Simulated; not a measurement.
## CdS (F-43m): V_S, q = +2

Wanted: the geometry of V_S at charge +2 in CdS (F-43m), and the states that it brings. We take a cell of 54 host atoms with 1 S taken out.

Calculated with an electronic-structure code; plane-wave PAW DFT, r2SCAN; relaxation and single points of a defect supercell at fixed charge in a uniform background.

### 1. Set-up

The cell holds 53 atoms: 27 Cd and 26 S. Its edges and angles: a = 12.471 Å, b = 12.471 Å, c = 12.471 Å, α = 60.0°, β = 60.0°, γ = 60.0°. It derives from CdS (space group F-43m). Nearest the centre at fractional (0.250, 0.583, 0.583): Cd16 at 2.55 Å, Cd32 at 2.55 Å, Cd28 at 2.55 Å, Cd34 at 2.55 Å, S11 at 4.16 Å, S25 at 4.16 Å, S6 at 4.16 Å, S8 at 4.16 Å. The cell carries charge +2.

Structure file:

```xyz
53
Lattice="0.0000 8.8180 8.8180 8.8180 0.0000 8.8180 8.8180 8.8180 0.0000" Properties=species:S:1:pos:R:3 pbc="T T T"
Cd    0.0000    0.0000    0.0000
S     4.4090    4.4090    4.4090
Cd    2.9393    2.9393    0.0000
S     7.3484    7.3484    4.4090
Cd    5.8787    5.8787    0.0000
S    10.2877   10.2877    4.4090
Cd    2.9393    0.0000    2.9393
S     7.3484    4.4090    7.3484
Cd    5.8787    2.9393    2.9393
Cd    8.8180    5.8787    2.9393
S    13.2270   10.2877    7.3484
Cd    5.8787    0.0000    5.8787
S    10.2877    4.4090   10.2877
Cd    8.8180    2.9393    5.8787
S    13.2270    7.3484   10.2877
Cd   11.7574    5.8787    5.8787
S    16.1664   10.2877   10.2877
Cd    0.0000    2.9393    2.9393
S     4.4090    7.3484    7.3484
Cd    2.9393    5.8787    2.9393
S     7.3484   10.2877    7.3484
Cd    5.8787    8.8180    2.9393
S    10.2877   13.2270    7.3484
Cd    2.9393    2.9393    5.8787
S     7.3484    7.3484   10.2877
Cd    5.8787    5.8787    5.8787
S    10.2877   10.2877   10.2877
Cd    8.8180    8.8180    5.8787
S    13.2270   13.2270   10.2877
Cd    5.8787    2.9393    8.8180
S    10.2877    7.3484   13.2270
Cd    8.8180    5.8787    8.8180
S    13.2270   10.2877   13.2270
Cd   11.7574    8.8180    8.8180
S    16.1664   13.2270   13.2270
Cd    0.0000    5.8787    5.8787
S     4.4090   10.2877   10.2877
Cd    2.9393    8.8180    5.8787
S     7.3484   13.2270   10.2877
Cd    5.8787   11.7574    5.8787
S    10.2877   16.1664   10.2877
Cd    2.9393    5.8787    8.8180
S     7.3484   10.2877   13.2270
Cd    5.8787    8.8180    8.8180
S    10.2877   13.2270   13.2270
Cd    8.8180   11.7574    8.8180
S    13.2270   16.1664   13.2270
Cd    5.8787    5.8787   11.7574
S    10.2877   10.2877   16.1664
Cd    8.8180    8.8180   11.7574
S    13.2270   13.2270   16.1664
Cd   11.7574   11.7574   11.7574
S    16.1664   16.1664   16.1664
```

Screening for the image-charge correction: ε∞ = 6.49, ε0 = 10.34, computed on the host (DFPT, PBEsol, on the r2SCAN cell), and a cell off the functional's own equilibrium shifts the ionic part.

The cell's shortest repeat is 12.5 Å.

### 2. Relaxation, r2SCAN

Each atom starts 0.05 Å or so off its site in a random direction: a symmetric start keeps its symmetry, and would miss off-centre moves and Jahn–Teller distortions. Forces are taken at one point at (¼, ¼, ¼). The cell holds 2 electrons fewer than the neutral one, with a uniform background that keeps it neutral on the whole.

qp2.relax/input.yaml reads:

```yaml
crystal:
  lattice:
    - [0.0, 2.93934313, 2.93934313]
    - [2.93934313, 0.0, 2.93934313]
    - [2.93934313, 2.93934313, 0.0]
  atoms:
    - { symbol: Cd, position: [0.0, 0.0, 0.0] }
    - { symbol: S, position: [0.75, 0.75, 0.75] }
  supercell: [3, 3, 3]
  defects: [{ vacancy: 9 }]
total_charge: 2
basis:
  ecutwfc: 500
  xc_grid: 2
hamiltonian:
  xc: r2scan
  pseudopotentials: { kind: paw, paw: { folder: soft_1 } }
kpoints:
  mp_grid: { grid: [1, 1, 1], shift: [0.25, 0.25, 0.25] }
scf:
  occupations: { method: fixed }
  max_iter: 80
output:
  forces: true
  charged_corrections: { epsilon: 6.49, static_epsilon: 10.34 }
relax:
  f_tol: 0.02
  max_steps: 80
  random_displacement: { amplitude: 0.05, seed: 3630 }
checkpoint:
  write: "../qp2.relax.run"
  compress: false
  write_wavefunctions: true
  write_every: 100000
```

Launch:

```bash
$ dft run input.yaml --threads 6 --pin off --max-ram 37683MiB --backend cuda --events-out ev --progress --plain --runs-dir out
```

Numbers of over 12 decimals in the logs are rounded to 6 here.

The log of the run:

```text
[... repeated set-up lines and file paths are left out, and long positions are rounded to six places ...]
Engine: dft, x86_64-unknown-linux-gnu
Pseudopotentials: kind: paw
Pseudopotential: Cd, paw, valence charge 20, recommended cutoff 500 eV (meta_gga), soft_1/Cd.paw
Pseudopotential: S, paw, valence charge 6, recommended cutoff 500 eV (meta_gga), soft_1/S.paw
Functional definition: r2SCAN
  parameter k0 = 0.174
  parameter k1 = 0.065
  parameter a1 = 4.9479
  exchange = r2scan_x(k0 = k0, k1 = k1, a1 = a1)
  correlation = r2scan_c
device memory: the entry about to start is reckoned to put 6.4 GiB on a device that reports 78.6 GiB free
GPU FFT provider: cuFFT
GPU libraries: cuBLAS 13.8.2, cuFFT 12.4.0, cuSOLVER 12.3.4
Crystal: 53 atoms, lattice volume = 1371.338 Å³
Basis set: ecut = 500 eV, 34717 PW (Γ), exchange–correlation on 192×192×192 points (8 copies of the dense FFT grid, shifted against one another)
Bands: 417, of which v1, the nominal top of the filled ones, is band 347 counted from 1 (346 counted from 0)
Symmetry: 1 space group operations
k-points: 1
Non-local potential: Cd, projectors of the file, l = 0: 3, l = 1: 2, l = 2: 2, l = 3: 1
Non-local potential: S, projectors of the file, l = 0: 2, l = 1: 2, l = 2: 1
PAW form: soft (Blöchl's): semilocal exchange-correlation on the pseudo side does not see the compensation charge
PAW frozen core: Cd, regenerated for the run's functional (the file was generated under x = pbe(κ = 0.804, μ = 0.219515), c = pbe(β = 0.066725))
PAW frozen core: S, regenerated for the run's functional (the file was generated under x = pbe(κ = 0.804, μ = 0.219515), c = pbe(β = 0.066725))
PAW one-centre angular grid: Cd, 590 points (default); XC on 160 Gauss nodes
PAW one-centre angular grid: S, 302 points (default); XC on 160 Gauss nodes
Initial density: superposition of atomic densities (chi_scale 0.1, normalization cell, long waves kept (reshape's long-wave potential 0.15 eV rms))
Initial wavefunctions: pseudopotential atomic-orbital guess
GPU buffer pool allocated for 884736 grid points (all kernels)
GPU transforms: local potential: pruned to the plane-wave sphere, on 90×90×90; band sums: pruned to the plane-wave sphere, on 96×96×96
Functional: x = r2scan, c = r2scan; τ floored in thin density (d = 2e-4 eV/Å³)
iter 1 solved again at ethr=2.64e-3 eV; its pass at ethr=3.10e-3 eV (dr2=1.83e1 eV) is discarded
SCF iter   1: F=—  HF=-246848.322124 eV  |F-HF|=—  |Δ(HF+E_count)|=         —  Δρ=3.90e-2  dr2=1.83e1  dr2_τ=3.31e-1  ethr=2.64e-3  ⟨swp⟩=1.0  Hψ=1656  notcnv=0  defer=67
preconditioner: auto → Resta (q_TF=auto, 2.436 Å⁻¹)  ε∞=4.1  [insulator: Δε(μ)=1.193 eV  Ē_g=12.434 eV  n_scr=330 (ndim 8)  ℏωp=21.9 eV  f_vac=0.088  ε∞_Penn≈4.1]
SCF iter   2: F=—  HF=-246845.097925 eV  |F-HF|=—  |Δ(HF+E_count)|=    3.22e0  Δρ=1.64e-2  dr2=3.44e0  dr2_τ=3.58e-1  ethr=2.63e-3  ⟨swp⟩=2.0  Hψ=568  notcnv=0  defer=68
SCF iter   3: F=—  HF=-246845.635339 eV  |F-HF|=—  |Δ(HF+E_count)|=   5.37e-1  Δρ=6.16e-3  dr2=5.62e-1  dr2_τ=8.33e-3  ethr=4.96e-4  ⟨swp⟩=4.0  Hψ=706  notcnv=0  defer=68
SCF iter   4: F=—  HF=-246845.708348 eV  |F-HF|=—  |Δ(HF+E_count)|=   7.30e-2  Δρ=1.18e-3  dr2=1.85e-2  dr2_τ=6.96e-4  ethr=8.10e-5  ⟨swp⟩=3.0  Hψ=569  notcnv=0  defer=68
SCF iter   5: F=—  HF=-246845.725270 eV  |F-HF|=—  |Δ(HF+E_count)|=   1.69e-2  Δρ=2.49e-4  dr2=1.34e-3  dr2_τ=5.51e-5  ethr=2.66e-6  ⟨swp⟩=2.0  Hψ=593  notcnv=0  defer=68
SCF iter   6: F=—  HF=-246845.726630 eV  |F-HF|=—  |Δ(HF+E_count)|=   1.36e-3  Δρ=7.51e-5  dr2=7.95e-5  dr2_τ=5.61e-6  ethr=1.93e-7  ⟨swp⟩=2.0  Hψ=739  notcnv=0  defer=68
SCF iter   7: F=—  HF=-246845.726656 eV  |F-HF|=—  |Δ(HF+E_count)|=   2.57e-5  Δρ=3.30e-5  dr2=1.34e-5  dr2_τ=7.11e-7  ethr=1.44e-9  ⟨swp⟩=5.0  Hψ=1360  notcnv=0
SCF iter   8: F=-246845.726655 eV  HF=-246845.726656 eV  |F-HF|=1.42e-7  |Δ(HF+E_count)|=   3.24e-7  Δρ=8.76e-6  dr2=1.24e-6  dr2_τ=4.95e-8  ethr=1.44e-9  ⟨swp⟩=4.0  Hψ=1219  notcnv=0
SCF 1 converged in 8 iterations: F = -246845.726655 eV  dr2 = 1.24e-6
  greatest PAW one-centre occupation: 1.002 electrons in one spin orbital (limit 2), on the Cd atom at site 15 (counted from 0), in its partial waves of l = 0
relax step   1: F+E_penalty+E_count = -246845.72665546 eV  Δ(F+E_penalty+E_count) = +0.000e0 eV  max|allowed force component| = 8.965e-1 eV/Å  Δτ_max = 0.0000 Å  (8 SCF iters, dr2 threshold 1.00e-5 eV, accepted)
[... the SCF cycles and remarks between the steps are left out from here to the last step ...]
relax step   2: F+E_penalty+E_count = -246846.90909650 eV  Δ(F+E_penalty+E_count) = -1.182e0 eV  max|allowed force component| = 4.880e-1 eV/Å  Δτ_max = 0.1948 Å  (6 SCF iters, dr2 threshold 5.02e-5 eV, accepted)
relax step   3: F+E_penalty+E_count = -246847.38977175 eV  Δ(F+E_penalty+E_count) = -4.807e-1 eV  max|allowed force component| = 2.372e-1 eV/Å  Δτ_max = 0.1977 Å  (7 SCF iters, dr2 threshold 1.49e-5 eV, accepted)
relax step   4: F+E_penalty+E_count = -246847.54207066 eV  Δ(F+E_penalty+E_count) = -1.523e-1 eV  max|allowed force component| = 7.523e-2 eV/Å  Δτ_max = 0.1571 Å  (7 SCF iters, dr2 threshold 1.33e-5 eV, accepted)
relax step   5: F+E_penalty+E_count = -246847.55104908 eV  Δ(F+E_penalty+E_count) = -8.978e-3 eV  max|allowed force component| = 7.268e-2 eV/Å  Δτ_max = 0.0677 Å  (8 SCF iters, dr2 threshold 5.69e-7 eV, accepted)
relax step   6: F+E_penalty+E_count = -246847.54937254 eV  Δ(F+E_penalty+E_count) = +1.677e-3 eV  max|allowed force component| = 5.798e-2 eV/Å  Δτ_max = 0.0194 Å  (7 SCF iters, dr2 threshold 5.31e-7 eV, rejected (line search))
SCF iter   1: F=—  HF=-246847.453368 eV  |F-HF|=—  |Δ(HF+E_count)|=         —  Δρ=7.74e-4  dr2=5.56e-3  dr2_τ=1.51e-1  ethr=1.12e-5  ⟨swp⟩=5.0  Hψ=1027  notcnv=0  defer=68
SCF iter   2: F=—  HF=-246847.534448 eV  |F-HF|=—  |Δ(HF+E_count)|=   8.11e-2  Δρ=3.53e-4  dr2=8.22e-4  dr2_τ=1.28e-4  ethr=8.02e-7  ⟨swp⟩=3.0  Hψ=814  notcnv=0  defer=68
SCF iter   3: F=—  HF=-246847.543958 eV  |F-HF|=—  |Δ(HF+E_count)|=   9.51e-3  Δρ=1.95e-4  dr2=2.98e-4  dr2_τ=2.83e-5  ethr=1.18e-7  ⟨swp⟩=2.0  Hψ=503  notcnv=0  defer=68
SCF iter   4: F=—  HF=-246847.535747 eV  |F-HF|=—  |Δ(HF+E_count)|=   8.21e-3  Δρ=3.30e-5  dr2=1.96e-5  dr2_τ=6.15e-7  ethr=4.30e-8  ⟨swp⟩=2.0  Hψ=700  notcnv=0  defer=64
SCF iter   5: F=—  HF=-246847.553971 eV  |F-HF|=—  |Δ(HF+E_count)|=   1.82e-2  Δρ=1.32e-5  dr2=2.31e-6  dr2_τ=4.81e-8  ethr=2.83e-9  ⟨swp⟩=2.0  Hψ=566  notcnv=0  defer=64
SCF iter   6: F=—  HF=-246847.553971 eV  |F-HF|=—  |Δ(HF+E_count)|=   6.67e-7  Δρ=4.70e-6  dr2=3.04e-7  dr2_τ=1.37e-8  ethr=3.33e-10  ⟨swp⟩=2.0  Hψ=673  notcnv=0  defer=64
SCF iter   7: F=-246847.553971 eV  HF=-246847.553971 eV  |F-HF|=1.02e-8  |Δ(HF+E_count)|=   2.42e-8  Δρ=1.21e-6  dr2=2.85e-8  dr2_τ=1.36e-9  ethr=1.44e-11  ⟨swp⟩=5.0  Hψ=1355  notcnv=0
SCF 7 converged in 7 iterations: F = -246847.553971 eV  dr2 = 2.85e-8
relax step   7: F+E_penalty+E_count = -246847.55397133 eV  Δ(F+E_penalty+E_count) = -2.922e-3 eV  max|allowed force component| = 7.563e-3 eV/Å  Δτ_max = 0.0093 Å  (7 SCF iters, accepted)
NSCF: frozen V_eff on 1 k-points
the band table was solved once a step of the walk had ended and its energy, with any forces and stress, was formed, with the checks that follow a solve (2276 applications of the Hamiltonian). They found nothing against the state; [...]
iter 1 solved again at ethr=4.16e-12 eV; its pass at ethr=3.10e-3 eV (dr2=2.89e-8 eV) is discarded
SCF iter   1: F=—  HF=-246847.553971 eV  |F-HF|=—  |Δ(HF+E_count)|=         —  Δρ=1.21e-6  dr2=2.84e-8  dr2_τ=1.35e-9  ethr=4.16e-12  ⟨swp⟩=2.0  Hψ=1505  notcnv=0
SCF iter   2: F=-246847.553971 eV  HF=-246847.553971 eV  |F-HF|=7.95e-9  |Δ(HF+E_count)|=   6.69e-9  Δρ=7.22e-7  dr2=1.18e-8  dr2_τ=2.38e-10  ethr=4.10e-12  ⟨swp⟩=3.0  Hψ=950  notcnv=0
SCF 8 converged in 2 iterations: F = -246847.553971 eV  dr2 = 1.18e-8
NSCF: frozen V_eff on 1 k-points
the band table was solved once a step of the walk had ended and its energy, with any forces and stress, was formed, with the checks that follow a solve (1616 applications of the Hamiltonian). They found nothing against the state; [...]
SCF converged after 2 iterations
Free energy (F): -246847.553971 eV
Harris-Foulkes:  -246847.553971 eV  (|F-HF|=7.95e-9)
Internal energy: -246847.553971 eV  (E = F + TS)
E sigma→0 (E₀):  -246847.553971 eV
Fermi energy:    6.147836 eV
--- Per-component energies (eV) ---
  E_band       = -14708.818392
  E_kinetic    = 14617.639588
  E_local      = -112782.951293  (includes V_loc(G=0)·N_el)
  E_nonlocal   = 4168.917242
  E_hartree    = 51410.099924
  E_xc         = -6176.384467
  E_vxc        = -8138.286014  (∫ρ·V_xc dr)
  E_paw        = -127331.199960  (= ΣΔE_a)
  E_vpaw       = -15904.304375  (= ΣTr[D̂ρ^β])
  E_aug_tail   = 0.000396  (compensation charges beyond the density's cutoff)
  E_vtau       = 509.965695  (kinetic-family band-sum trace: ∫τ·v_τ [+ j·A + Jᵃ·Aᵃ] dr)
  E_ewald      = -70735.572819
  E_core_change = -18.102583  (= ΣΔE_core)
  E_smearing   = -0.000000  (= −TS)
  E_closure    = 0.000000  (closes the sum)
  E_deformation_potential = 24.629168  (in the stress; not in F)
  Σ components = -246847.553971   (vs F -246847.553971, Δ=0.00e0)
--- Forces (eV/Å), atoms counted from 1 ---
  atom   1  Cd    -0.00146735     0.00140443     0.00122461
  atom   2  S      0.00075451     0.00034586     0.00185553
  [... 3 atoms left out ...]
  atom   6  S     -0.00228417     0.00217060     0.00376472
  [... 4 atoms left out ...]
  atom  11  S      0.00163622     0.00213293    -0.00346136
  [... 3 atoms left out ...]
  atom  15  S     -0.00161426    -0.00017061     0.00269075
  atom  16  Cd    -0.00018085     0.00010058     0.00758423
  [... 11 atoms left out ...]
  atom  28  Cd     0.00290503     0.00055282     0.00649128
  [... 3 atoms left out ...]
  atom  32  Cd     0.00566212     0.00310811     0.00211731
  [... 1 atom left out ...]
  atom  34  Cd    -0.00467276    -0.00187102     0.00104332
  [... 10 atoms left out ...]
  atom  45  S      0.00029595    -0.00137203     0.00214430
  [... 1 atom left out ...]
  atom  47  S      0.00364856    -0.00059195     0.00141896
  [... 3 atoms left out ...]
  atom  51  S     -0.00319376     0.00300644    -0.00616112
  [... 2 atoms left out ...]
  max |Σ_I F_I| component: 4.37e-4 eV/Å
--- Charged-cell corrections in eV (Makov–Payne, q = +2.000 e, ε = 10.340) ---
  F (periodic)     = -246847.553971  (uncorrected; the corrections below are reported, never added to it)
  E_corr1          = +0.724079  (monopole, q²α_M/2εL)
  F Makov-Payne    = -246846.829892  (F + E_corr1; no measured alignment; for a localised charge, not one spread in a band: unchecked)
  no potential alignment in this run, which stands beside a crystal: run the host's input off dft write-host-input, and read the two finished runs by dft place-levels (neither reads a slab, a wire or a sheet, whose cell leaves a vacuum)
--- Band table (eV) ---
  k-point 0: bands = ["-98.3158", "-98.3034", "-98.3033", "-98.3033", [... 409 left out ...] "13.7628", "13.9078", "13.9082", "13.9189"]
--- Relaxed structure (7 steps of the walk, 6 accepted, 0 SCFs on fresh bases) ---
  F+E_penalty+E_count = -246847.55397133 eV   max|allowed force component| = 7.563e-3 eV/Å
  atoms:
    - { symbol: Cd, position: [0.000672, 2.3170298845446202e-5, -0.000213] }
    - { symbol: S, position: [0.248931, 0.250321, 0.250528] }
    [... 3 atoms left out ...]
    - { symbol: S, position: [0.247690, 0.251690, 0.920504] }
    [... 4 atoms left out ...]
    - { symbol: S, position: [0.247336, 0.581116, 0.920703] }
    [... 3 atoms left out ...]
    - { symbol: S, position: [0.247393, 0.920568, 0.581069] }
    - { symbol: Cd, position: [-0.059073, 0.685935, 0.686211] }
    [... 11 atoms left out ...]
    - { symbol: Cd, position: [0.352137, 0.274635, 0.686312] }
    [... 3 atoms left out ...]
    - { symbol: Cd, position: [0.352359, 0.685875, 0.274807] }
    [... 1 atom left out ...]
    - { symbol: Cd, position: [0.352279, 0.686079, 0.686239] }
    [... 10 atoms left out ...]
    - { symbol: S, position: [0.917590, 0.580874, 0.580933] }
    [... 1 atom left out ...]
    - { symbol: S, position: [0.918007, 0.581468, 0.920375] }
    [... 3 atoms left out ...]
    - { symbol: S, position: [0.918036, 0.920220, 0.581494] }
    [... 2 atoms left out ...]
```

Elapsed: 12 s, on 1 × NVIDIA H100 80GB HBM3 with 6 threads of AMD EPYC 7R13 (Zen 3), shared host; peak memory 2.3 GiB.

Relaxation path:

| step | energy less that of the first step (eV) | largest force component (eV/Å) |
| --- | --- | --- |
| 1 | 0.0000 | 0.8965 |
| 2 | -1.1824 | 0.4880 |
| 3 | -1.6631 | 0.2372 |
| 4 | -1.8154 | 0.0752 |
| 5 | -1.8244 | 0.0727 |
| 6 | -1.8227 | 0.0580 |
| 7 | -1.8273 | 0.0076 |

Relaxation step 6 was tried and not accepted.

The atoms that moved most (Å, from the sites as typed, ahead of the random displacement, the mean shift of all atoms taken out):

| atom | dx | dy | dz | length |
| --- | --- | --- | --- | --- |
| Cd28 | -0.347 | 0.339 | -0.351 | 0.599 |
| Cd16 | 0.339 | -0.348 | -0.350 | 0.599 |
| Cd32 | -0.350 | -0.348 | 0.338 | 0.598 |
| Cd34 | 0.341 | 0.340 | 0.339 | 0.589 |
| Cd14 | 0.006 | -0.064 | 0.005 | 0.064 |
| Cd26 | -0.063 | 0.005 | 0.006 | 0.064 |
| Cd10 | 0.005 | 0.004 | -0.063 | 0.063 |
| Cd12 | 0.057 | -0.015 | 0.009 | 0.059 |

The largest force component ends at 0.0076 eV/Å, within the tolerance of 0.02 eV/Å. The energy fell by 1.83 eV, counted from the randomly displaced start.

The atoms nearest to the centre after the run:

| atom | distance (Å) |
| --- | --- |
| Cd34 | 3.135 |
| Cd32 | 3.141 |
| Cd28 | 3.143 |
| Cd16 | 3.147 |
| S21 | 4.166 |
| S25 | 4.166 |
| S13 | 4.168 |
| S6 | 4.171 |
| S51 | 4.171 |
| S47 | 4.172 |
| S4 | 4.172 |
| S27 | 4.173 |
| S8 | 4.173 |
| S15 | 4.175 |
| S45 | 4.176 |
| S11 | 4.177 |

(Part 1 of 2 ends here.)

[Logs are printed without paths, hosts, clocks, repeated set-up lines and the standing remarks that a program may print on its own settings, such as how far it seeks lower states.]

[Hosts, paths, dates, database ids (printed as entryN), source tags and the programs' standing remarks are cut or masked in the printed files.]

[A defect's name tells the site on which it was built; relaxed atoms can leave that site.]

[For some hosts the program warned that the k-mesh of the response run may be too coarse for force constants and the static dielectric constant; such warnings are not shown here.]
